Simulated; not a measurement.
# Formation energy and levels of the vacancy V_Sr in SrO (Fm-3m)

Aim: at which Fermi levels does V_Sr in SrO (Fm-3m) change its charge? The model is a cell of 54 host atoms with 1 Sr taken out.

Main program and level: unnamed code; place-levels on r2SCAN runs: charge-transition levels and formation energies with image-charge correction and potential alignment at the atomic sites; PAW set soft_1.

**1. The structure**

The cell holds 53 atoms: 26 Sr and 27 O. Its edges and angles: a = 11.275 Å, b = 11.275 Å, c = 11.275 Å, α = 60.0°, β = 60.0°, γ = 60.0°. It derives from SrO (space group Fm-3m). Nearest the centre at fractional (0.500, 0.500, 0.500): O51 at 2.66 Å, O35 at 2.66 Å, O47 at 2.66 Å, O29 at 2.66 Å, O45 at 2.66 Å, O33 at 2.66 Å, Sr21 at 3.76 Å, Sr15 at 3.76 Å.

Known beforehand: the electronic dielectric constant, 3.86, and the static one, 21.43, computed on the host (DFPT, PBEsol, on the r2SCAN cell), and a cell off the functional's own equilibrium shifts the ionic part.

The relaxed host is scaled by +3.0 % along all axes; the dielectric constants are those of the unstrained host.

The cell's shortest repeat is 11.3 Å.

**2. Charge states**

Levels follow from differences of total energies between charge states, each relaxed by itself.

Random displacements of about 0.05 Å break the site symmetry at the start, so that the relaxation can reach a distorted minimum if there is one. Forces are taken at one point at (¼, ¼, ¼). The cell holds 2 electrons more than the neutral one, with a uniform background that keeps it neutral on the whole.

The sampling was tested on the host first: at the k-points planned (1x1x1 shifted 0.25 0.25 0.25) its energy lies 0.003 eV an atom from the dense-mesh value, under the bound of 0.02 eV set for this test; that bounds the host's error, not the defect's.

One state's input; the others differ in charge, spin, start and seed, and in occupations where the table says so.

The input, qm2.relax/input.yaml:

```yaml
crystal:
  lattice:
    - [0.0, 7.97262016, 7.97262016]
    - [7.97262016, 0.0, 7.97262016]
    - [7.97262016, 7.97262016, 0.0]
  atoms:
    - { symbol: Sr, position: [0.16666667, 0.16666667, 0.16666667] }
    - { symbol: O, position: [0.0, 0.0, 0.0] }
[... 6 atom lines left out ...]
    - { symbol: Sr, position: [0.16666667, 0.5, 0.5] }
[... 1 atom line left out ...]
    - { symbol: Sr, position: [0.16666667, 0.5, 0.83333333] }
[... 3 atom lines left out ...]
    - { symbol: Sr, position: [0.16666667, 0.83333333, 0.5] }
[... 2 atom lines left out ...]
    - { symbol: O, position: [0.0, 0.66666667, 0.66666667] }
[... 2 atom lines left out ...]
    - { symbol: Sr, position: [0.5, 0.16666667, 0.5] }
[... 1 atom line left out ...]
    - { symbol: Sr, position: [0.5, 0.16666667, 0.83333333] }
[... 1 atom line left out ...]
    - { symbol: Sr, position: [0.5, 0.5, 0.16666667] }
[... 2 atom lines left out ...]
    - { symbol: Sr, position: [0.5, 0.5, 0.83333333] }
    - { symbol: O, position: [0.33333333, 0.33333333, 0.66666667] }
    - { symbol: Sr, position: [0.5, 0.83333333, 0.16666667] }
[... 1 atom line left out ...]
    - { symbol: Sr, position: [0.5, 0.83333333, 0.5] }
    - { symbol: O, position: [0.33333333, 0.66666667, 0.33333333] }
[... 1 atom line left out ...]
    - { symbol: O, position: [0.33333333, 0.66666667, 0.66666667] }
[... 2 atom lines left out ...]
    - { symbol: Sr, position: [0.83333333, 0.16666667, 0.5] }
[... 3 atom lines left out ...]
    - { symbol: Sr, position: [0.83333333, 0.5, 0.16666667] }
[... 1 atom line left out ...]
    - { symbol: Sr, position: [0.83333333, 0.5, 0.5] }
    - { symbol: O, position: [0.66666667, 0.33333333, 0.33333333] }
[... 1 atom line left out ...]
    - { symbol: O, position: [0.66666667, 0.33333333, 0.66666667] }
[... 3 atom lines left out ...]
    - { symbol: O, position: [0.66666667, 0.66666667, 0.33333333] }
[... 1 atom line left out ...]
    - { symbol: O, position: [0.66666667, 0.66666667, 0.66666667] }
  host:
    repeats: [3, 3, 3]
    atoms:
      - { symbol: Sr, position: [0.5, 0.5, 0.5] }
      - { symbol: O, position: [0.0, 0.0, 0.0] }
total_charge: -2
basis:
  ecutwfc: 500
  xc_grid: 2
hamiltonian:
  xc: r2scan
  pseudopotentials: { kind: paw, paw: { folder: soft_1 } }
kpoints:
  mp_grid: { grid: [1, 1, 1], shift: [0.25, 0.25, 0.25] }
scf:
  occupations: { method: fixed }
  max_iter: 60
output:
  forces: true
  charged_corrections:
    epsilon: 3.86
    static_epsilon: 21.43
    defect_position: [0.5, 0.5, 0.5]
relax:
  f_tol: 0.02
  max_steps: 80
  random_displacement: { amplitude: 0.05, seed: 6299 }
checkpoint:
  write: "../qm2.relax.run"
  compress: false
  write_wavefunctions: true
  write_every: 100000
```

Command:

```sh
$ dft run input.yaml --threads 8 --pin off --max-ram 15073MiB --backend cpu --events-out ev --progress --plain --runs-dir out
```

Defect states can disperse in a cell of this size, so the energy is taken again at a 2×2×2 shifted mesh, on the relaxed structure.

The run of this state that the levels use, under r2SCAN:

The input, qm2.point/input.yaml:

```yaml
crystal:
  checkpoint: "../qm2.relax.run"
  host: checkpoint
total_charge: -2
basis:
  ecutwfc: 500
  xc_grid: 2
hamiltonian:
  xc: r2scan
  pseudopotentials: { kind: paw, paw: { folder: soft_1 } }
kpoints:
  mp_grid: { grid: [2, 2, 2], shift: [0.5, 0.5, 0.5] }
scf:
  occupations: { method: fermi_dirac, width: 0.01 }
  max_iter: 60
output:
  forces: true
  eigenvalues: true
  charged_corrections:
    epsilon: 3.86
    static_epsilon: 21.43
    defect_position: [0.5, 0.5, 0.5]
  eigenstates: { localisation: true }
  populations: true
  band_densities: [{ bands: [v1, v1] }, { bands: [c1, c1] }]
  write_density: true
  write_potential: true
  volumetric_format: npy
  elf: true
checkpoint:
  read: "../qm2.relax.run"
  write: "../qm2.point.run"
  compress: false
  write_wavefunctions: false
  write_every: 100000
```

Relaxations under r2SCAN at one point at (¼, ¼, ¼); times on 8 threads of Arm Neoverse V2, shared host:

| charge | moment (μB) | occupations | outcome | steps | largest displacement against the far atoms (Å) | time |
| --- | --- | --- | --- | --- | --- | --- |
| −2 | 0 | fixed | converged | 5 | 0.26 | 60 s |
| −1 | 1 | fixed | converged | 5 | 0.26 | 3.8 min |
| 0 | 0 | fixed | not converged | - | - | 41 s |
| 0 | 0 | fermi-dirac | converged | 4 | 0.26 | 86 s |
| +1 | 1 | fixed | converged | 10 | 0.27 | 7.5 min |
| 0 | 2 | fixed | converged | 5 | 0.26 | 3.1 min |

Single points under r2SCAN at a 2×2×2 shifted mesh; times on 8 threads of Arm Neoverse V2, shared host:

| charge | moment (μB) | occupations | outcome | time |
| --- | --- | --- | --- | --- |
| −2 | 0 | fermi-dirac | converged | 66 s |
| −1 | 1 | fermi-dirac | converged | 4.8 min |
| 0 | 0 | fermi-dirac | converged | 81 s |
| +1 | 1 | fermi-dirac | converged | 6.2 min |
| 0 | 2 | fermi-dirac | converged | 4.1 min |

Distances (Å) from the ideal centre to the nearest atoms after relaxation with r2SCAN:

| charge | moment (μB) | 1. | 2. | 3. | 4. | 5. | 6. |
| --- | --- | --- | --- | --- | --- | --- | --- |
| −2 | 0 | O 2.91 | O 2.91 | O 2.91 | O 2.92 | O 2.92 | O 2.92 |
| −1 | 1 | O 2.91 | O 2.91 | O 2.91 | O 2.92 | O 2.92 | O 2.92 |
| 0 | 0 | O 2.91 | O 2.92 | O 2.92 | O 2.92 | O 2.92 | O 2.93 |
| 0 | 2 | O 2.91 | O 2.92 | O 2.92 | O 2.92 | O 2.92 | O 2.92 |
| +1 | 1 | O 2.91 | O 2.91 | O 2.92 | O 2.92 | O 2.93 | O 2.93 |

**3. Placing the levels, r2SCAN**

A charged cell interacts with its images and the background, and its potential has another zero than the host's. place-levels removes the first by a point-charge model, screened by the static dielectric constant since the ions have relaxed around the charge, and the second by comparing potentials at atoms far from the defect.

The host is a run of the defect-free crystal in the same cutoffs, grids and k-points, so that basis and sampling errors cancel in part in the differences. The host is run in a cell of 2 atoms on a matching mesh. Its band edges are searched through the zone by a band path, so the gap is smaller than, or equal to, that on the mesh. Chemical potentials are energies per atom of Sr (fcc), run with the same functional and cutoff.

The input, levels.point.yaml:

```yaml
host:
  run: host.point.run
states: [qm2.point.run, qm1_M1.point.run, q0.point.run, qp1_M1.point.run, q0_M2.point.run]
geometry_from:
  qm2.point.run: qm2.relax.run
  qm1_M1.point.run: qm1_M1.relax.run
  q0.point.run: q0.relax_smeared.run
  qp1_M1.point.run: qp1_M1.relax.run
  q0_M2.point.run: q0_M2.relax.run
chemical_potentials:
  Sr:
    energy: -3555.131429
    dataset: "<sha256 of the dataset>"
epsilon: 3.86
static_epsilon: 21.43
vertical:
  - { from: qm2.point.run, to: qm2.point_neutral.run }
  - { from: qm1_M1.point.run, to: qm1_M1.point_neutral.run }
  - { from: qp1_M1.point.run, to: qp1_M1.point_neutral.run }
```

Command:

```sh
$ dft place-levels levels.point.yaml -- --threads 8 --pin off --max-ram 15073MiB
```

Numbers of over 12 decimals in the logs are rounded to 6 here.

The log of the run:

```text
[... repeated set-up lines and file paths are left out, and long positions are rounded to six places ...]
(+1/0) 0.129 eV beneath the valence edge (-0.215 eV without the band-filling correction), in the valence band
(0/-1) 0.148 eV above the valence edge, 3.666 eV under the conduction edge
(-1/-2) 0.386 eV above the valence edge, 3.427 eV under the conduction edge
formation energy of charge +1: +8.378 eV with the Fermi level at the valence edge
formation energy of charge 0: +8.249 eV with the Fermi level at the valence edge
formation energy of charge -1: +8.397 eV with the Fermi level at the valence edge
formation energy of charge -2: +8.783 eV with the Fermi level at the valence edge
vertical -2 to 0: no energy, since no alignment is typed
  the change from vertical[0].from (qm2.point.run) to vertical[0].to (qm2.point_neutral.run): by its potential at epsilon 3.86 it stands at 0.503 0.501 0.498, with an rms radius of about 7.6 Å (4.4 4.4 4.4 Å across the planes of the cell's vectors); [...]
vertical -1 to 0: no energy, since no alignment is typed
  the change from vertical[1].from (qm1_M1.point.run) to vertical[1].to (qm1_M1.point_neutral.run): by its potential at epsilon 3.86 it stands at 0.001 0.005 0.998, with an rms radius of about 5.9 Å (3.4 3.4 3.4 Å across the planes of the cell's vectors); [...]
vertical +1 to 0: no energy, since no alignment is typed
  the change from vertical[2].from (qp1_M1.point.run) to vertical[2].to (qp1_M1.point_neutral.run): by its potential at epsilon 3.86 it stands at 0.469 0.528 0.472, with an rms radius of about 4.1 Å (2.4 2.4 2.4 Å across the planes of the cell's vectors); [...]
  edges by r2scan, gap 3.814 eV; the host is sampled to repeats of 22.55 Å
  the defect's cells are sampled to repeats of 22.55 Å, like sampling
  charge +1: -107871.9752 eV with its correction of -0.406 eV, at epsilon 21.43, aligned at sites: -0.5026 eV, mean over 21 atomic sites at or beyond 5.64 Å from the defect at [0.5000, 0.5000, 0.5000], with +0.000000 for the charge's moments and without [...]
  states[3] (qp1_M1.point.run): levels filled in part (TS 0.014 eV): its energy is of no whole electron's
  charge 0: +0.000 eV for its dipole among its images, +0.000 omitted
  charge -1: -107858.8277 eV with its correction of +0.521 eV, at epsilon 21.43, aligned at sites: -0.4248 eV, mean over 21 atomic sites at or beyond 5.64 Å from the defect at [0.5000, 0.5000, 0.5000], with -0.000000 for the charge's moments and without [...]
  states[1] (qm1_M1.point.run): levels filled in part (TS 0.008 eV): its energy is of no whole electron's
  charge -2: -107851.8341 eV with its correction of +1.189 eV, at epsilon 21.43, aligned at sites: -0.4012 eV, mean over 21 atomic sites at or beyond 5.64 Å from the defect at [0.5000, 0.5000, 0.5000], with +0.000000 for the charge's moments and without [...]
  charge 0: states[2] (q0.point.run) stands 0.179 eV higher, with a moment of 0.00 μB against 2.00
  states[2] (q0.point.run): levels filled in part (TS 0.020 eV): its energy is of no whole electron's
  of states[3] (qp1_M1.point.run): it parts from the run at its places by a charge that spreads by about 2.4 Å along one vector (1.6 Å or more is wide), by its potential at epsilon 3.86, taken for that of held ions (one typed too small widens it), where the [...]
  of states[4] (q0_M2.point.run): its alignment with the host at atomic sites is doubtful: the cell is too small to show whether the defect's potential has decayed: take a larger one; stability_check_not_made
  of states[1] (qm1_M1.point.run): it parts from the run at its places by a charge that spreads by about 3.4 Å along one vector (1.6 Å or more is wide), by its potential at epsilon 3.86, taken for that of held ions (one typed too small widens it), where the [...]
  of states[0] (qm2.point.run): it parts from the run at its places by a charge that spreads by about 4.4 Å along one vector (1.6 Å or more is wide), by its potential at epsilon 3.86, taken for that of held ions (one typed too small widens it), where the cell [...]
  of states[2] (q0.point.run): its alignment with the host at atomic sites is doubtful: the cell is too small to show whether the defect's potential has decayed: take a larger one
  of vertical[0].from (qm2.point.run): it parts from the run at its places by a charge that spreads by about 4.4 Å along one vector (1.6 Å or more is wide), by its potential at epsilon 3.86, taken for that of held ions (one typed too small widens it), where [...]
  vertical[0].to (qm2.point_neutral.run): levels filled in part (TS 0.020 eV): its energy is of no whole electron's
  vertical[1].from (qm1_M1.point.run): levels filled in part (TS 0.008 eV): its energy is of no whole electron's
  of vertical[1].from (qm1_M1.point.run): stability_check_not_made; [...]
  vertical[1].to (qm1_M1.point_neutral.run): levels filled in part (TS 0.020 eV): its energy is of no whole electron's
  vertical[2].from (qp1_M1.point.run): levels filled in part (TS 0.014 eV): its energy is of no whole electron's
  of vertical[2].from (qp1_M1.point.run): its moments are held at its close (magnetization.spin_locking), by a field of 0.003 eV a Bohr magneton, and its energy and levels are of the state that this holds: a run that lets them go can end lower; [...]
  vertical[2].to (qp1_M1.point_neutral.run): levels filled in part (TS 0.020 eV): its energy is of no whole electron's
```

The job ended after 0.44 s (8 threads of Arm Neoverse V2, shared host).

Levels between the charges placed, in eV above the valence top:

|  | gap (eV) | (+1/0) | (0/−1) | (−1/−2) |
| --- | --- | --- | --- | --- |
| r2SCAN | 3.81 | -0.13 | 0.15 | 0.39 |

Corrections by state:

| charge | moment (μB) | image terms and alignment (eV) | band filling (eV) | ε used | over the lowest of its charge, as the program ranks them, band filling apart (eV) |
| --- | --- | --- | --- | --- | --- |
| +1 | 1.0 | -0.406 | -0.086 | 21.43 | 0.000 |
| 0 | 2.0 | 0.000 | - | - | 0.000 |
| −1 | 1.0 | 0.521 | - | 21.43 | 0.000 |
| −2 | 0.0 | 1.189 | - | 21.43 | 0.000 |
| 0 | 0.0 | 0.000 | - | - | 0.179 |

The charged structures listed were also run neutral, and place-levels reads from each pair, by the potential or the spins, how wide the charge is by which they differ; that can be the carrier of either run.

| charge | rms radius (Å) | spread where it is widest against the cell (Å) | wide from (Å) | reading |
| --- | --- | --- | --- | --- |
| +1 | 4.1 | 2.39 | 1.59 | wide |
| −1 | 5.9 | 3.40 | 1.59 | wide |
| −2 | 7.6 | 4.39 | 1.59 | wide |

The neutral runs of these pairs need not share the spin of the lowest neutral state, and very wide values only mean spread over the cell.

From the program's caveats on the states, each cut to its opening words:

- charge +1 (1 μB): it parts from the run at its places by a charge that spreads by about 2.4 Å along one vector (1.6 Å or more is wide), by its potential at epsilon 3.86, taken [...]
- charge +1 (1 μB): a band-filling correction moves a carrier to the host's band edge, which changes its energy by -0.086 eV
- charge +1 (1 μB), 0 (2 μB), −1 (1 μB), −2, 0: its alignment with the host at atomic sites is doubtful: the cell is too small to show whether the defect's potential has decayed: take a larger one
- charge +1 (1 μB): its moments are held at its close (magnetization.spin_locking), by a field of 0.003 eV a Bohr magneton, and its energy and levels are of the state that this [...]
- charge +1 (1 μB), 0 (2 μB), −1 (1 μB): flagged: stability check not made
- charge −1 (1 μB): it parts from the run at its places by a charge that spreads by about 3.4 Å along one vector (1.6 Å or more is wide), by its potential at epsilon 3.86, taken [...]
- charge −2: it parts from the run at its places by a charge that spreads by about 4.4 Å along one vector (1.6 Å or more is wide), by its potential at epsilon 3.86, taken [...]

Chemical potentials of the elements' reference phases, run alike. Formation energy by charge state (elemental references; gap 3.81 eV):

| charge | at valence top (eV) | at conduction bottom (eV) | correction included (eV) |
| --- | --- | --- | --- |
| +1 | 8.38 | 12.19 | -0.49 |
| 0 | 8.25 | 8.25 | 0.00 |
| −1 | 8.40 | 4.58 | 0.52 |
| −2 | 8.78 | 1.16 | 1.19 |

Fermi level (eV), lowest formation energy (eV) and a bar from the least value:
```
     0.00       8.25 ##############################
     0.35       8.05 #############################
     0.69       7.40 ##########################
     1.04       6.70 #######################
     1.39       6.01 #####################
     1.73       5.32 ##################
     2.08       4.62 ###############
     2.43       3.93 ############
     2.77       3.23 #########
     3.12       2.54 ######
     3.47       1.85 ###
     3.81       1.16
```

**4. Outcome**

```
gap of the host                                                             : 3.81 eV (r2SCAN)
level (plus 1/0)                                                            : 0.13 eV below the valence top (-0.22 eV above the valence top without the band-filling term)
level (0/minus 1)                                                           : 0.15 eV above the valence top
level (minus 1/minus 2)                                                     : 0.39 eV above the valence top
lowest of the charges placed, just above the valence top (0.02 eV)          : 0
lowest of the charges placed, just below the conduction bottom (0.02 eV)    : −2
lowest formation energy at mid-gap of the charges run, elemental references : 4.97 eV
```

Of the charges placed (−2, −1, 0 and +1), the lowest changes at 0.15 eV (0/−1) and 0.39 eV (−1/−2) above the valence top, in a gap of 3.81 eV. (0/−1) and (−1/−2) lie nearer to a band edge than the share of the finite-size correction in them (0.52 and 0.67 eV), and that correction holds for a localised charge alone. (0/−1) lies 0.15 eV from a band edge, less than the doubt on such levels. Charges below −2 were not placed, so these runs say nothing of levels that involve them. States placed: +1 at 1 μB; 0 at 2 μB and 0 μB; −1 at 1 μB; −2 at 0 μB. Other spin states or structures, where not listed, weren't placed. The program finds carriers beyond a band edge of the host and adds a band-filling term at charge +1 (-0.09 eV); steps to such a charge show no bound level, and a defect level inside a band would be read the same way. The program doubts the alignment of potentials for at least one state, a sign that the cell is small. Keep in mind: r2SCAN makes the gap too small and tends to spread out bound carriers; where a gas molecule sets a chemical potential or the host's formation energy, its binding is uncorrected.

[Logs are printed without paths, hosts, clocks, repeated set-up lines and the standing remarks that a program may print on its own settings, such as how far it seeks lower states.]

[Hosts, paths, dates, database ids (printed as entryN), source tags and the programs' standing remarks are cut or masked in the printed files.]

[Where a table of states has a column of steps, it counts the stored structures, which are thinned; the runs took as many ionic steps or more.]

[A defect's name tells the site on which it was built; relaxed atoms can leave that site.]

[For some hosts the program warned that the k-mesh of the response run may be too coarse for force constants and the static dielectric constant; such warnings are not shown here.]
